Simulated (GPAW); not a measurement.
# Mg K-edge XANES of MgSe (F-43m), part 3 of 3

What does one-electron theory with a core hole give for the Mg K edge of MgSe (F-43m)?

GPAW 26.7.0; X-ray absorption from dipole matrix elements to empty bands, plane-wave PAW LDA.

So far. Step 5 (Spectrum with FCH, Mg atom 2): The hole costs E(hole) − E(ground) = 1304.66 eV, and the lowest empty level of the hole cell on the spectrum's mesh lies at 3.84 eV, which puts the zero at 1308.50 eV. One term is added: -12.89 eV, since the hole is spin-paired here and a spin-polarised one costs that much less in the free atom (computed apart). The photon energy is then 1295.61 eV. The tabulated edge of the element is 1303 eV.

### 7. Spectrum with HCH, Mg atom 2

The holes are 7.3 Å apart. The data set carries half a charge, which charge=0 leaves uncompensated but for the background. Half a hole is Slater's transition state, a compromise that weakens the attraction. After the field has converged, empty bands are computed with the density fixed and the dipole matrix elements are summed.

Changed against the first core-hole run: core hole from full to half.

The input, xas.py:

```python
import numpy as np
from ase import Atoms
from ase.parallel import parprint, paropen
from gpaw import GPAW, PW, FermiDirac, Mixer, MixerDif, setup_paths
from gpaw.test import gen
setup_paths.insert(0, '.')
gen('Mg', name='hch1s', xcname='LDA', corehole=(1, 0, 0.5), write_xml=True)
from gpaw.mpi import world
world.barrier()

atoms = Atoms('Se6Mg6',
    cell=[[-5.93785539, -2.96892769, -2.96892769],
     [5.93785539, -2.96892769, -2.96892769],
     [-2.96892769, -5.93785539, 2.96892769]],
    scaled_positions=[[0.875, 0.625, 0],
     [0.375, 0.125, 0],
     [0.20833333, 0.625, 0.33333333],
     [0.70833333, 0.125, 0.33333333],
     [0.54166667, 0.625, 0.66666667],
     [0.04166667, 0.125, 0.66666667],
     [0, 0, 0],
     [0.5, 0.5, 0],
     [0.33333333, 0, 0.33333333],
     [0.83333333, 0.5, 0.33333333],
     [0.66666667, 0, 0.66666667],
     [0.16666667, 0.5, 0.66666667]],
    pbc=True)
atoms.calc = calc = GPAW(legacy_gpaw=True, mode=PW(430), xc='LDA', setups={6: 'hch1s'},
    kpts={'size': (2, 2, 2), 'gamma': True}, occupations=FermiDirac(0.02),
    charge=0, mixer=Mixer(0.1, 5, 50), maxiter=150,
    convergence={'density': 0.0001}, txt='scf.txt')
energy = atoms.get_potential_energy() + calc.get_reference_energy()
ef = calc.get_fermi_level()
out = dict(energy=energy, fermi=ef, forces=atoms.get_forces().tolist())
parprint(f'all-electron energy {energy:.4f} eV, Fermi level {ef:.4f} eV')
ev = np.array([[calc.get_eigenvalues(k, s) for k in range(len(calc.get_ibz_k_points()))] for s in range(calc.get_number_of_spins())])
out['homo'], out['lumo'], out['counts'] = ev[ev < ef].max(), ev[ev > ef].min(), sorted(set((ev < ef).sum((0, 2)).tolist()))
out['filled'] = (ev[:, 0] < ef).sum(1).tolist()

from ase.units import Ha
from gpaw.xas import dipole_matrix_elements
nb = int(calc.get_number_of_electrons() / 2) + 189
top, nb = nb, nb + 8 + nb // 12
nscf = calc.fixed_density(kpts={'size': (3, 2, 3), 'gamma': True}, nbands=nb,
    convergence={'bands': top, 'eigenstates': 1e-5}, maxiter=60, txt='nscf.txt')
cell = atoms.cell.array
ops = [cell.T @ U.T @ np.linalg.inv(cell.T) for U in nscf.wfs.kd.symmetry.op_scc]
filled = [48]  # bands filled in the ground state, by spin
E = np.arange(-6, 34, 0.1)
fwhm = np.interp(E, [4, 25], [0.9, 3.5])
Y, X, zero, highest = 0, 0, 1e9, 1e9
for spin in range(nscf.get_number_of_spins()):
    wfs = nscf.wfs
    A = dipole_matrix_elements(wfs.setups[6])
    eps = np.zeros((wfs.kd.nibzkpts, nb))
    d = np.zeros((3, A.shape[1], wfs.kd.nibzkpts, nb), complex)
    for kpt in wfs.kpt_u:
        if kpt.s == spin and 6 in kpt.P_ani:
            eps[kpt.k] = kpt.eps_n * Ha
            d[:, :, kpt.k] = (kpt.weight * wfs.nspins / 2) ** 0.5 * np.inner(A, kpt.P_ani[6])
    world.sum(eps)
    world.sum(d)
    T = np.einsum('amkn,bmkn->abkn', d, d.conj()).real
    T = sum(np.einsum('ai,ijkn,bj->abkn', R, T, R) for R in ops) / len(ops)
    empty = np.ones_like(eps, bool) & (np.arange(nb) >= filled[spin])
    zero, highest = min(zero, eps[empty].min()), min(highest, eps[:, top - 1].min())
    lines = [(eps, T, empty)] if spin == 0 else lines + [(eps, T, empty)]
for eps, T, empty in lines:
    f = np.einsum('aakn->akn', T).reshape(3, -1)
    x = eps.ravel() - zero
    w = np.interp(x, E, fwhm) / 2.35482
    g = np.exp(-0.5 * ((E[:, None] - x) / w) ** 2) / (w * (2 * np.pi) ** 0.5)
    Y = Y + (f * empty.ravel()) @ g.T
    X = X + (f * ~empty.ravel()) @ g.T
out.update(E=E.round(2).tolist(), xas=Y.tolist(), xes=X.tolist(), zero=zero, valid=highest - zero, nk=len(eps), nb=nb)
for i in range(0, len(E), 10):
    parprint(f'{E[i]:7.2f}', *(f'{v:10.3e}' for v in Y[:, i]))
import json
with paropen('out.json', 'w') as f:
    json.dump(out, f)
```

Launch:

```console
$ OMP_NUM_THREADS=1 mpirun -n 4 gpaw python xas.py
```

Numbers of over 12 decimals in the logs are rounded to 6 here.

Log:

```text
Input parameters:
  convergence: {density: 0.0001}
  kpts: {gamma: True,
         size: (2, 2, 2)}
  maxiter: 150
  mixer: {backend: pulay,
          beta: 0.1,
          method: separate,
          nmaxold: 5,
          weight: 50}
  mode: {ecut: 430.0,
         name: pw}
  occupations: {fixmagmom: False,
                name: fermi-dirac,
                width: 0.02}
  setups: {6: hch1s}

Initialize ...

[...]
*d    :     0.000000
--------------------------------

Diagonalizing with gridspacing h=0.050

state   all-electron     PAW
-------------------------------
2s:      -3.447792    -3.448351
2p:      -2.275196    -2.275972
*d:                   -0.027178
*f:                    0.026802
-------------------------------
all-electron energy -428079.6406 eV, Fermi level 2.5355 eV
[...]
32.00  6.188e-06  6.682e-06  6.682e-06
  33.00  5.675e-06  6.322e-06  6.322e-06
[key lines of the parts left out:]
Converged after 15 iterations.
Dipole moment: (-2.651298, 8.332919, 8.332919) |e|*Ang
Free energy:    -55.392841
Fermi level: 2.53547
```

Elapsed: 2.6 min, on 4 MPI ranks of Arm Neoverse V2, shared host; peak memory 0.4 GiB.

```
E (eV)  first run  this run
  -2.0       0.00      0.00
  -1.0       0.00      0.00
   0.0       0.00      0.00
   1.0       0.27      0.22
   2.0       1.82      0.97
   3.0       1.69      0.94
   4.0       2.28      1.77
   5.0       1.78      2.06
   6.0       0.81      1.04
   7.0       0.95      1.12
   8.0       1.00      1.17
   9.0       0.73      0.76
  10.0       0.88      0.92
  11.0       1.06      1.18
  12.0       1.03      1.21
  13.0       0.78      0.97
  14.0       0.63      0.76
  15.0       0.67      0.74
  16.0       0.80      0.86
  17.0       0.87      0.96
  18.0       0.82      0.94
  19.0       0.74      0.87
  20.0       0.66      0.77
  21.0       0.61      0.71
  22.0       0.62      0.70
  23.0       0.62      0.71
  24.0       0.60      0.68
  25.0       0.56      0.62
  26.0       0.55      0.59
  27.0       0.57      0.61
  28.0       0.62      0.66
  29.0       0.66      0.70
  30.0       0.68      0.73
  31.0       0.67      0.73
  32.0       0.62      0.69
```

Against the first run the r.m.s. difference is 26 %. The highest intensity below 16 eV goes from 4.4 eV (2.67) to 4.6 eV (2.54).

### 8. What the core hole does

Both curves are counted from their own zero, so only the shift of weight within the empty states shows.

```
E (eV)  no hole   FCH
  -2.0     0.00  0.00
  -1.0     0.00  0.00
   0.0     0.01  0.00
   1.0     0.13  0.27
   2.0     0.74  1.82
   3.0     0.46  1.69
   4.0     0.65  2.28
   5.0     2.50  1.78
   6.0     1.72  0.81
   7.0     0.68  0.95
   8.0     0.76  1.00
   9.0     0.99  0.73
  10.0     1.13  0.88
  11.0     1.85  1.06
  12.0     1.52  1.03
  13.0     0.46  0.78
  14.0     0.32  0.63
  15.0     0.95  0.67
  16.0     1.62  0.80
  17.0     1.54  0.87
  18.0     1.08  0.82
  19.0     0.68  0.74
  20.0     0.50  0.66
  21.0     0.65  0.61
  22.0     0.97  0.62
  23.0     1.12  0.62
  24.0     1.01  0.60
  25.0     0.83  0.56
  26.0     0.67  0.55
  27.0     0.55  0.57
  28.0     0.49  0.62
  29.0     0.56  0.66
  30.0     0.74  0.68
  31.0     0.92  0.67
  32.0     0.99  0.62
```

With each curve scaled to its own mean, the area from −2 to 6 eV with the hole is 8.2 against 5.3, and the centre of weight from −1 to 20 eV moves by -1.7 eV: the hole pulls the absorber's empty states down.

### 9. Outcome

```
absorber and edge                               : Mg K, atom 2 of the ground-state input (counted from 1)
surroundings                                    : 4 Se at 2.57 Å (tetrahedral, site symmetry -43m)
highest intensity below 16 eV                   : 4.4 eV above the zero, height 2.67
photon energy of the zero, with the added terms : 1295.6 eV (raw 1308.5 eV; LDA puts this hole about 6 eV below PBE, itself good to a few eV)
```

**Reading.** The Mg K edge of atom 2, with 4 Se at 2.57 Å (tetrahedral, site symmetry -43m), has its highest intensity of the first 16 eV at 4.4 eV above the zero, near 1300 eV in photon energy (LDA puts this hole about 6 eV below PBE, itself good to a few eV), 2.7 times the mean level of the first 20 eV (Gaussian full width 0.9 eV up to 4 eV, rising linearly to 3.5 eV at 25 eV). With each curve scaled to its own mean, the area from −2 to 6 eV with the hole is 8.2 against 5.3, and the centre of weight from −1 to 20 eV moves by -1.7 eV: the hole pulls the absorber's empty states down. The neutral-cell energy lies +0.8 eV from the charged-cell zero, a gap made of the charged-cell error and of where the added electron settles. Changing the core hole from full to half alters the shape by 26 % r.m.s., so the choice matters here. The mesh is coarse (0.46 Å⁻¹ between points), so small maxima may be mesh ripples. The structure is a computed Materials Project entry and may be a hypothetical form.

[Banner, clock and machine lines of the logs are left out without a mark of their own.]

[Logs are printed without paths, hosts, clocks, repeated set-up lines and the standing remarks that a program may print on its own settings, such as how far it seeks lower states.]

[Hosts, paths, dates, database ids (printed as entryN), source tags and the programs' standing remarks are cut or masked in the printed files.]

[Lists of maxima count a maximum above −3 eV only where it reaches 4 % of the highest in the window and stands out from its surroundings by 2 % of it (1.5 % where it reaches 55 %); shoulders and weaker maxima are passed over, and of the rest the first, up to two pre-edge ones and the few strongest are named.]
